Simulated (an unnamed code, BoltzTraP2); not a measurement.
# Strain and the band edges of ZnBr2

Aim: how do the band edges of ZnBr2 move and split under small strains? The cell was relaxed beforehand at this level; its volume lies 17.0 % under that of the starting entry.

Calculated with the unnamed code; DFT PBEsol, scalar-relativistic, plane waves, PAW.

## 1. Set-up

The structure is monoclinic, space group C2/m (No. 12). Conventional cell: a = 6.436 Å, b = 3.718 Å, c = 6.888 Å, α = 90.00°, β = 107.86°, γ = 90.00°. Zn has 6 Br at 2.60 Å nearest. Br has 3 Zn at 2.60 Å nearest. Farther neighbours and most contacts between anions are not listed.

## 2. Tight relaxation

The runs that follow take small differences, which need a base closer to rest than an ordinary relaxation gives.

input.yaml reads:

```yaml
crystal:
  lattice:
    - [3.2116424811, -1.8589165622, -0.2000229791]
    - [3.2116424811, 1.8589165622, -0.2000229791]
    - [-1.7009865356, 0.0, 6.6749081258]
  atoms:
    - { symbol: Zn, position: [0.0, 0.0, 0.0] }
    - { symbol: Br, position: [0.2597843213, 0.2597843213, 0.7761181195] }
    - { symbol: Br, position: [0.7402156787, 0.7402156787, 0.2238818805] }
kpoints:
  mp_grid: { grid: [8, 8, 4] }
hamiltonian:
  xc: pbesol
scf:
  occupations: { method: fixed }
output:
  forces: true
  stress: true
  eigenvalues: true
relax:
  adjacent_minimum: "off"
  f_tol: 0.001
  max_steps: 60
  cell: { stress_tol: 0.01 }
```

Launch:

```bash
dft run input.yaml --threads 2 --pin off --max-ram 5120MiB --backend cpu --events-out ev --progress --plain --runs-dir out
```

Numbers of over 12 decimals in the logs are rounded to 6 here.

What it wrote:

```text
Engine: dft, aarch64-unknown-linux-gnu
Pseudopotentials: kind: paw
Pseudopotential: Zn, paw, valence charge 12, recommended cutoff 420 eV (normal), Zn.paw
Pseudopotential: Br, paw, valence charge 7, recommended cutoff 420 eV (normal), Br.paw
Functional definition: PBEsol
  exchange = pbesol_x
  correlation = pbesol_c
Crystal: 3 atoms, lattice volume = 78.436 Å³
[...]
F+E_penalty+E_count = -8756.29092519 eV   max|allowed force component| = 3.927e-4 eV/Å   (the final SCF, on the basis selected at the relaxed cell)
  cell:  # Å, volume = 78.0946 Å³
    - [3.211232, -1.857685, -0.206863]
    - [3.211232, 1.857685, -0.206863]
    - [-1.716155, 2.5770914148863605e-18, 6.656116]
  atoms:
    - { symbol: Zn, position: [0, 0, 0] }
    - { symbol: Br, position: [0.258614, 0.258614, 0.775224] }
    - { symbol: Br, position: [0.741386, 0.741386, 0.224776] }
[key lines of the parts left out:]
SCF converged after 6 iterations
Free energy (F): -8756.290925 eV
Fermi energy:    3.236565 eV
P = ⅓ Tr σ = -0.0006 GPa (-0.006 kbar)
```

Elapsed: 18 s, on 2 threads of Arm Neoverse V2, shared host; peak memory 0.4 GiB; 36 s of CPU time.

Step by step:

```csv
step,energy less that of the first step (eV),largest force component (eV/Å),pressure (GPa),volume (Å³)
1,0.0000,0.0009,-0.03,78.44
2,0.0000,0.0044,-0.01,78.31
3,-0.0001,0.0015,0.01,78.29
4,-0.0001,0.0015,0.01,78.26
5,-0.0001,0.0002,0.00,78.19
6,-0.0001,0.0004,0.00,78.09
7*,0.0000,0.0004,0.00,78.09
```

Relaxation steps marked * repeat the geometry before them on a plane-wave basis chosen anew for their cell, so energy and pressure can jump there.

The run keeps the 4 symmetry operations that it works with, so distortions that break them were not tested.

```csv
cell as run,before,after,change
a (Å),3.716,3.716,-0.0 %
b (Å),3.716,3.716,-0.0 %
c (Å),6.888,6.874,-0.2 %
α (°),105.40,105.65,+0.2 %
β (°),105.40,105.65,+0.2 %
γ (°),60.03,60.00,-0.1 %
volume (Å³/atom),26.15,26.03,-0.4 %
```

Final coordinates:

```cif
data_structure
_symmetry_space_group_name_H-M 'P 1'
_symmetry_Int_Tables_number 1
_cell_length_a 3.7156
_cell_length_b 3.7156
_cell_length_c 6.8738
_cell_angle_alpha 105.646
_cell_angle_beta 105.646
_cell_angle_gamma 59.996
_cell_volume 78.09
loop_
_atom_site_label
_atom_site_type_symbol
_atom_site_fract_x
_atom_site_fract_y
_atom_site_fract_z
_atom_site_occupancy
Zn1 Zn 0.00000 0.00000 0.00000 1
Br2 Br 0.25861 0.25861 0.77522 1
Br3 Br 0.74139 0.74139 0.22478 1
```

This step gave:

- free energy: -8756.2909 eV
- pressure: -6.04e-4 GPa
- energy per atom: -2918.7636 eV
- volume per atom: 26.03 Å³
- VBM k: 0.125, 0.125, 0.25
- CBM k: -0.5, -0.5, 0
- gap on the ground-state mesh: 3.205 eV
- direct gap on the ground-state mesh: 3.292 eV

The cell shrank by 0.4 % in volume. First to last step the energy falls by 0.000 eV, across changes of basis; the largest move, 0.008 Å, is that of Br2 and 1 other atom alike.

## 3. Effective masses

The curvature is taken from levels at small steps around each extremum, in 13 directions and at two step lengths.

input.yaml reads:

```yaml
crystal:
  lattice:
    - [3.2112317813, -1.857685453, -0.2068626565]
    - [3.2112317813, 1.857685453, -0.2068626565]
    - [-1.7161546028, 0.0, 6.6561163574]
  atoms:
    - { symbol: Zn, position: [0.0, 0.0, 0.0] }
    - { symbol: Br, position: [0.2586139765, 0.2586139765, 0.7752239056] }
    - { symbol: Br, position: [0.7413860235, 0.7413860235, 0.2247760944] }
kpoints:
  mp_grid: { grid: [8, 8, 4] }
hamiltonian:
  xc: pbesol
scf:
  occupations: { method: gaussian, width: 0.01 }
  n_extra_bands: 9
output:
  eigenvalues: true
  eigenstates:
    kpoints:
      - [-0.5, -0.5, 0.0]
      - [-0.495911333, -0.495911333, -0.002185076]
      - [-0.502365279, -0.497634721, 0.0]
      - [-0.500263386, -0.500263386, 0.008474831]
      - [-0.49878138, -0.495436371, -0.001545082]
      - [-0.495436371, -0.49878138, -0.001545082]
      - [-0.497295117, -0.497295117, 0.004447528]
      - [-0.496922634, -0.496922634, -0.007537692]
      [... 257 more points cut here ...]
checkpoint:
  read: start.run
  write: ck
  compress: false
  write_wavefunctions: false
  write_every: 100000
```

What it wrote:

```text
Warning: checkpoint.read: basis.xc_grid differs: saved 2, current 1 (points along each axis for each point of the dense box; where the key is left out runs that use forces, runs that use the stress, dielectric runs by a finite field, finite-displacement phonons, runs of phonons.displacement_patterns under a GGA or a meta-GGA, phonons by method: dfpt, dielectric runs by the response, runs on support functions, runs on [...]
[...]
--- Band table (eV; the first three rows and the last of 78) ---
  k-point 0: bands = [... 9 lower, 2.9028, 2.9030, 3.1604, 3.1606, 6.4526, 8.6367, 11.0778, 11.0802, ... 5 higher]
  k-point 1: bands = [... 9 lower, 2.8761, 2.8767, 3.1846, 3.1852, 6.9809, 8.6486, 11.1239, 11.1260, ... 5 higher]
  k-point 2: bands = [... 9 lower, 2.8531, 2.8541, 3.2051, 3.2061, 7.4930, 8.6379, 11.1725, 11.1743, ... 5 higher]
  k-point 77: bands = [... 9 lower, 1.3348, 1.5926, 2.4370, 2.9269, 6.9229, 9.6550, 11.3311, 11.4566, ... 5 higher]
[key lines of the parts left out:]
SCF converged after 3 iterations
Free energy (F): -8756.291008 eV
Fermi energy:    4.839100 eV
```

Wall time 8.8 s (2 threads); peak memory 0.45 GiB; 17 s of CPU time.

Numbers from this step:

| Quantity | Value |
| --- | --- |
| free energy | -8756.2910 eV |
| energy per atom | -2918.7637 eV |
| gap | 3.203 eV |
| least direct gap at the extrema | 3.292 eV |

Principal masses from central differences at 0.008 and 0.03 1/Å; none where several bands meet, where no mass tensor could be fitted or where the gap at the point is too small for a parabola. Band extrema:

```csv
band,point,k1,k2,k3,valleys in the zone,degeneracy,E - E_VBM (eV),direct gap there (eV),m1 (m_e),m2 (m_e),m3 (m_e),DOS mass of one valley (m_e),conductivity mass (m_e),non-parabolicity (1/eV)
conduction,Y_2,-0.5,-0.5,0,1,1,3.203,3.395,0.352,0.559,0.866,0.554,0.519,-
conduction,L_2,0,-0.5,-0.5,2,1,3.203,3.395,0.352,0.559,0.869,0.555,0.519,-
conduction,Γ,0,0,0,1,1,3.214,3.292,0.246,0.246,0.319,0.268,0.266,-
valence,"(0.12,0.12,0.31)",0.1224,0.1224,0.3119,2,1,0,4.503,0.379,3.38,6.31,2.01,0.969,-
valence,"(0,0.12,-0.44)",0,0.1225,-0.4352,4,1,-6.00e-4,4.505,0.378,3.36,6.38,2.01,0.968,-
```

The refined gap is 3.203 eV, within a few meV of the value on the ground-state mesh.

## 4. Strained cell: uniform, +0.5 %

Uniform scaling of the cell gives the volume potentials and the stiffness against it.

The cell differs from the one that the last finished run ended in (a 3.716 → 3.734 Å, b 3.716 → 3.734 Å, c 6.874 → 6.908 Å).

input.yaml reads:

```yaml
crystal:
  lattice:
    - [3.2272879402, -1.8669738803, -0.2078969698]
    - [3.2272879402, 1.8669738803, -0.2078969698]
    - [-1.7247353758, 0.0, 6.6893969392]
  atoms:
    - { symbol: Zn, position: [0.0, 0.0, 0.0] }
    - { symbol: Br, position: [0.2586139765, 0.2586139765, 0.7752239056] }
    - { symbol: Br, position: [0.7413860235, 0.7413860235, 0.2247760944] }
kpoints:
  mp_grid: { grid: [6, 6, 4] }
hamiltonian:
  xc: pbesol
scf:
  occupations: { method: gaussian, width: 0.01 }
  n_extra_bands: 6
output:
  forces: true
  stress: true
  eigenvalues: true
  eigenstates:
    kpoints:
      - [0.5, 0.5, 0.0]
      - [0.0, 0.5, 0.5]
      - [0.5, 0.0, 0.5]
      - [0.0, 0.0, 0.0]
      - [-0.122406305, -0.122406305, -0.311862818]
  write_potential: true
  volumetric_format: npy
relax:
  adjacent_minimum: "off"
  f_tol: 0.002
  max_steps: 30
```

What it wrote:

```text
[...]
k-point 46: bands = [... 9 lower, 1.2207, 1.4199, 2.3128, 2.7703, 6.7423, 9.4950, 11.2131, 11.3146, ... 2 higher]
--- Relaxed structure (4 steps of the walk, 4 accepted, 0 SCFs on fresh bases) ---
  F+E_penalty+E_count = -8756.28850920 eV   max|allowed force component| = 7.159e-4 eV/Å
  atoms:
    - { symbol: Zn, position: [0, 0, 0] }
    - { symbol: Br, position: [0.259318, 0.259318, 0.777386] }
    - { symbol: Br, position: [0.740682, 0.740682, 0.222614] }
[key lines of the parts left out:]
SCF converged after 4 iterations
Free energy (F): -8756.288509 eV
Fermi energy:    4.657237 eV
P = ⅓ Tr σ = -0.2870 GPa (-2.870 kbar)
```

Elapsed: 7.2 s, on 2 threads; peak memory 0.37 GiB; 14 s of CPU time.

Step by step:

```csv
step,energy less that of the first step (eV),largest force component (eV/Å)
1,0.0000,0.0991
2,-0.0006,0.0738
3,-0.0014,0.0007
4,-0.0014,0.0007
```

Forces are held to the 4 operations that the run works with; a distortion that breaks them can't arise in this run.

The atoms that moved most (Å):

```csv
atom,dx,dy,dz,length
Br3,-0.001,0.000,-0.014,0.014
Br2,0.001,0.000,0.014,0.014
```

The relaxed structure:

```xyz
3
Lattice="3.2273 -1.8670 -0.2079 3.2273 1.8670 -0.2079 -1.7247 0.0000 6.6894" Properties=species:S:1:pos:R:3 pbc="T T T"
Zn    0.0000    0.0000    0.0000
Br    0.3330    0.0000    5.0924
Br    4.3968    0.0000    1.1812
```

From the run's Fermi level; bands 1 to 13 are filled. Levels at the listed points:

```csv
k1,k2,k3,band 11 (eV),band 12 (eV),band 13 (eV),band 14 (eV),band 15 (eV),band 16 (eV)
0.5,0.5,0,-3.264,-1.853,-1.777,1.638,4.309,5.729
0,0.5,0.5,-3.263,-1.854,-1.777,1.638,4.309,5.73
0.5,0,0.5,-3.263,-1.854,-1.777,1.638,4.309,5.73
0,0,0,-1.935,-1.679,-1.679,1.605,3.786,6.213
-0.1224,-0.1224,-0.3119,-2.248,-2.069,-1.599,2.854,4.412,5.827
```

The pressure is -0.29 GPa.

## 5. Strained cell: uniform, -0.5 %

The same strain reversed: the difference of the two runs gives the linear term.

The cell differs from the one that the last finished run ended in (a 3.734 → 3.697 Å, b 3.734 → 3.697 Å, c 6.908 → 6.839 Å).

input.yaml, as its differences from that of step 4:

```diff
@@ -2,5 +2,5 @@
   lattice:
-    - [3.2272879402, -1.8669738803, -0.2078969698]
-    - [3.2272879402, 1.8669738803, -0.2078969698]
-    - [-1.7247353758, 0.0, 6.6893969392]
+    - [3.1951756224, -1.8483970258, -0.2058283432]
+    - [3.1951756224, 1.8483970258, -0.2058283432]
+    - [-1.7075738297, 0.0, 6.6228357756]
   atoms:
```

What it wrote:

```text
[...]
Crystal: 3 atoms, lattice volume = 76.929 Å³
Basis set: ecut = 420 eV, 1497 PW (Γ), exchange–correlation on 50×50×96 points (8 copies of the dense FFT grid, shifted against one another)
Bands: 19, of which v1, the nominal top of the filled ones, is band 13 counted from 1 (12 counted from 0)
Symmetry: 4 space group operations
[...]
k-point 46: bands = [... 9 lower, 1.4526, 1.7695, 2.5651, 3.0882, 7.1085, 9.8183, 11.4558, 11.6034, ... 2 higher]
--- Relaxed structure (4 steps of the walk, 4 accepted, 0 SCFs on fresh bases) ---
  F+E_penalty+E_count = -8756.28827090 eV   max|allowed force component| = 5.426e-4 eV/Å
  atoms:
    - { symbol: Zn, position: [0, 0, 0] }
    - { symbol: Br, position: [0.257893, 0.257893, 0.773102] }
    - { symbol: Br, position: [0.742107, 0.742107, 0.226898] }
[key lines of the parts left out:]
SCF converged after 4 iterations
Free energy (F): -8756.288271 eV
Fermi energy:    5.002231 eV
P = ⅓ Tr σ = 0.3421 GPa (3.421 kbar)
```

Elapsed: 7.5 s, on 2 threads; peak memory 0.37 GiB.

The steps of the relaxation:

```csv
step,energy less that of the first step (eV),largest force component (eV/Å)
1,0.0000,0.1032
2,-0.0009,0.0621
3,-0.0014,0.0005
4,-0.0014,0.0005
```

Forces are held to the 4 operations that the run works with; a distortion that breaks them can't arise in this run.

The atoms that moved most (Å):

```csv
atom,dx,dy,dz,length
Br2,-0.001,0.000,-0.014,0.014
Br3,0.001,0.000,0.014,0.014
```

The relaxed structure:

```
Zn Br
1.0
     3.19518   -1.84840   -0.20583
     3.19518    1.84840   -0.20583
    -1.70757    0.00000    6.62284
Zn Br
1 2
Direct
  0.00000 0.00000 0.00000
  0.25789 0.25789 0.77310
  0.74211 0.74211 0.22690
```

From the run's Fermi level; bands 1 to 13 are filled. Levels at the listed points:

```csv
k1,k2,k3,band 11 (eV),band 12 (eV),band 13 (eV),band 14 (eV),band 15 (eV),band 16 (eV)
0.5,0.5,0,-3.315,-1.877,-1.783,1.589,4.246,5.642
0,0.5,0.5,-3.316,-1.879,-1.784,1.589,4.247,5.643
0.5,0,0.5,-3.316,-1.879,-1.784,1.589,4.247,5.643
0,0,0,-1.914,-1.655,-1.655,1.646,3.833,6.287
-0.1224,-0.1224,-0.3119,-2.235,-2.072,-1.578,2.974,4.488,5.889
```

The pressure is 0.34 GPa.

## 6. Strained cell: along x, +0.5 %

A stretch along x gives the potentials and stresses for that axis.

The cell differs from the one that the last finished run ended in (a 3.697 → 3.730 Å, b 3.697 → 3.730 Å, c 6.839 → 6.876 Å, γ 60.0 → 59.7°).

input.yaml, as its differences from that of step 5:

```diff
@@ -2,5 +2,5 @@
   lattice:
-    - [3.1951756224, -1.8483970258, -0.2058283432]
-    - [3.1951756224, 1.8483970258, -0.2058283432]
-    - [-1.7075738297, 0.0, 6.6228357756]
+    - [3.2272879402, -1.857685453, -0.2068626565]
+    - [3.2272879402, 1.857685453, -0.2068626565]
+    - [-1.7247353758, 0.0, 6.6561163574]
   atoms:
```

What it wrote:

```text
[...]
Crystal: 3 atoms, lattice volume = 78.485 Å³
Basis set: ecut = 420 eV, 1533 PW (Γ), exchange–correlation on 50×50×96 points (8 copies of the dense FFT grid, shifted against one another)
Bands: 19, of which v1, the nominal top of the filled ones, is band 13 counted from 1 (12 counted from 0)
Symmetry: 4 space group operations
[...]
k-point 46: bands = [... 9 lower, 1.2966, 1.5554, 2.3873, 2.8902, 6.8811, 9.6290, 11.2907, 11.4260, ... 2 higher]
--- Relaxed structure (4 steps of the walk, 4 accepted, 0 SCFs on fresh bases) ---
  F+E_penalty+E_count = -8756.28920893 eV   max|allowed force component| = 1.303e-3 eV/Å
  atoms:
    - { symbol: Zn, position: [0, 0, 0] }
    - { symbol: Br, position: [0.259099, 0.259099, 0.775767] }
    - { symbol: Br, position: [0.740901, 0.740901, 0.224233] }
[key lines of the parts left out:]
SCF converged after 4 iterations
Free energy (F): -8756.289209 eV
Fermi energy:    4.779936 eV
P = ⅓ Tr σ = -0.1318 GPa (-1.318 kbar)
```

Elapsed: 7.3 s, on 2 threads; peak memory 0.37 GiB; 14 s of CPU time.

No atom moved by 0.005 Å in the relaxation.

From the run's Fermi level; bands 1 to 13 are filled. Levels at the listed points:

```csv
k1,k2,k3,band 11 (eV),band 12 (eV),band 13 (eV),band 14 (eV),band 15 (eV),band 16 (eV)
0.5,0.5,0,-3.299,-1.866,-1.772,1.623,4.295,5.697
0,0.5,0.5,-3.289,-1.868,-1.799,1.603,4.27,5.69
0.5,0,0.5,-3.289,-1.868,-1.799,1.603,4.27,5.69
0,0,0,-1.934,-1.697,-1.676,1.601,3.783,6.186
-0.1224,-0.1224,-0.3119,-2.247,-2.088,-1.595,2.876,4.427,5.8
```

## 7. Strained cell: along x, -0.5 %

The same strain reversed: the difference of the two runs gives the linear term.

The cell differs from the one that the last finished run ended in (a 3.730 → 3.702 Å, b 3.730 → 3.702 Å, γ 59.7 → 60.2°; other edges change by under 0.2 %).

input.yaml, as its differences from that of step 6:

```diff
@@ -2,5 +2,5 @@
   lattice:
-    - [3.2272879402, -1.857685453, -0.2068626565]
-    - [3.2272879402, 1.857685453, -0.2068626565]
-    - [-1.7247353758, 0.0, 6.6561163574]
+    - [3.1951756224, -1.857685453, -0.2068626565]
+    - [3.1951756224, 1.857685453, -0.2068626565]
+    - [-1.7075738297, 0.0, 6.6561163574]
   atoms:
```

What it wrote:

```text
[...]
Crystal: 3 atoms, lattice volume = 77.704 Å³
Basis set: ecut = 420 eV, 1529 PW (Γ), exchange–correlation on 50×50×96 points (8 copies of the dense FFT grid, shifted against one another)
Bands: 19, of which v1, the nominal top of the filled ones, is band 13 counted from 1 (12 counted from 0)
Symmetry: 4 space group operations
[...]
k-point 46: bands = [... 9 lower, 1.3739, 1.6311, 2.4895, 2.9653, 6.9658, 9.6817, 11.3752, 11.4873, ... 2 higher]
--- Relaxed structure (4 steps of the walk, 4 accepted, 0 SCFs on fresh bases) ---
  F+E_penalty+E_count = -8756.28911518 eV   max|allowed force component| = 9.774e-4 eV/Å
  atoms:
    - { symbol: Zn, position: [0, 0, 0] }
    - { symbol: Br, position: [0.258079, 0.258079, 0.774701] }
    - { symbol: Br, position: [0.741921, 0.741921, 0.225299] }
[key lines of the parts left out:]
SCF converged after 4 iterations
Free energy (F): -8756.289115 eV
Fermi energy:    4.890233 eV
P = ⅓ Tr σ = 0.1643 GPa (1.643 kbar)
```

Wall time 7.1 s (2 threads); peak memory 0.37 GiB.

Hardly anything moved in the relaxation; the energy changed by under 0.2 meV an atom.

From the run's Fermi level; bands 1 to 13 are filled. Levels at the listed points:

```csv
k1,k2,k3,band 11 (eV),band 12 (eV),band 13 (eV),band 14 (eV),band 15 (eV),band 16 (eV)
0.5,0.5,0,-3.33,-1.878,-1.803,1.592,4.248,5.66
0,0.5,0.5,-3.297,-1.879,-1.776,1.611,4.273,5.67
0.5,0,0.5,-3.297,-1.879,-1.776,1.611,4.273,5.67
0,0,0,-1.913,-1.671,-1.651,1.636,3.821,6.239
-0.1224,-0.1224,-0.3119,-2.248,-2.066,-1.597,2.938,4.458,5.903
```

## 8. Strained cell: along y, +0.5 %

A stretch along y gives the potentials and stresses for that axis.

input.yaml, as its differences from that of step 7:

```diff
@@ -2,5 +2,5 @@
   lattice:
-    - [3.1951756224, -1.857685453, -0.2068626565]
-    - [3.1951756224, 1.857685453, -0.2068626565]
-    - [-1.7075738297, 0.0, 6.6561163574]
+    - [3.2112317813, -1.8669738803, -0.2068626565]
+    - [3.2112317813, 1.8669738803, -0.2068626565]
+    - [-1.7161546028, 0.0, 6.6561163574]
   atoms:
```

What it wrote:

```text
[...]
Crystal: 3 atoms, lattice volume = 78.485 Å³
Basis set: ecut = 420 eV, 1533 PW (Γ), exchange–correlation on 50×50×96 points (8 copies of the dense FFT grid, shifted against one another)
Bands: 19, of which v1, the nominal top of the filled ones, is band 13 counted from 1 (12 counted from 0)
Symmetry: 4 space group operations
[...]
k-point 46: bands = [... 9 lower, 1.3037, 1.5092, 2.4020, 2.8535, 6.8427, 9.5729, 11.3165, 11.4109, ... 2 higher]
--- Relaxed structure (4 steps of the walk, 4 accepted, 0 SCFs on fresh bases) ---
  F+E_penalty+E_count = -8756.28921966 eV   max|allowed force component| = 1.085e-3 eV/Å
  atoms:
    - { symbol: Zn, position: [0, 0, 0] }
    - { symbol: Br, position: [0.258529, 0.258529, 0.775764] }
    - { symbol: Br, position: [0.741471, 0.741471, 0.224236] }
[key lines of the parts left out:]
SCF converged after 4 iterations
Free energy (F): -8756.289220 eV
Fermi energy:    4.773659 eV
P = ⅓ Tr σ = -0.1326 GPa (-1.326 kbar)
```

Run time: 7.2 s. Hardware: 2 threads; peak memory 0.37 GiB; 14 s of CPU time.

From the run's Fermi level; bands 1 to 13 are filled. Levels at the listed points:

```csv
k1,k2,k3,band 11 (eV),band 12 (eV),band 13 (eV),band 14 (eV),band 15 (eV),band 16 (eV)
0.5,0.5,0,-3.285,-1.86,-1.801,1.603,4.268,5.691
0,0.5,0.5,-3.285,-1.862,-1.775,1.623,4.293,5.702
0.5,0,0.5,-3.285,-1.862,-1.775,1.623,4.293,5.702
0,0,0,-1.928,-1.69,-1.67,1.607,3.789,6.193
-0.1224,-0.1224,-0.3119,-2.262,-2.068,-1.61,2.881,4.418,5.876
```

(Continued in part 2 of 2.)

[Launcher and loader lines and one remark on files are left out of these logs.]

[Logs are printed without paths, hosts, clocks, repeated set-up lines and the standing remarks that a program may print on its own settings, such as how far it seeks lower states.]

[Hosts, paths, dates, database ids (printed as entryN), source tags and the programs' standing remarks are cut or masked in the printed files.]
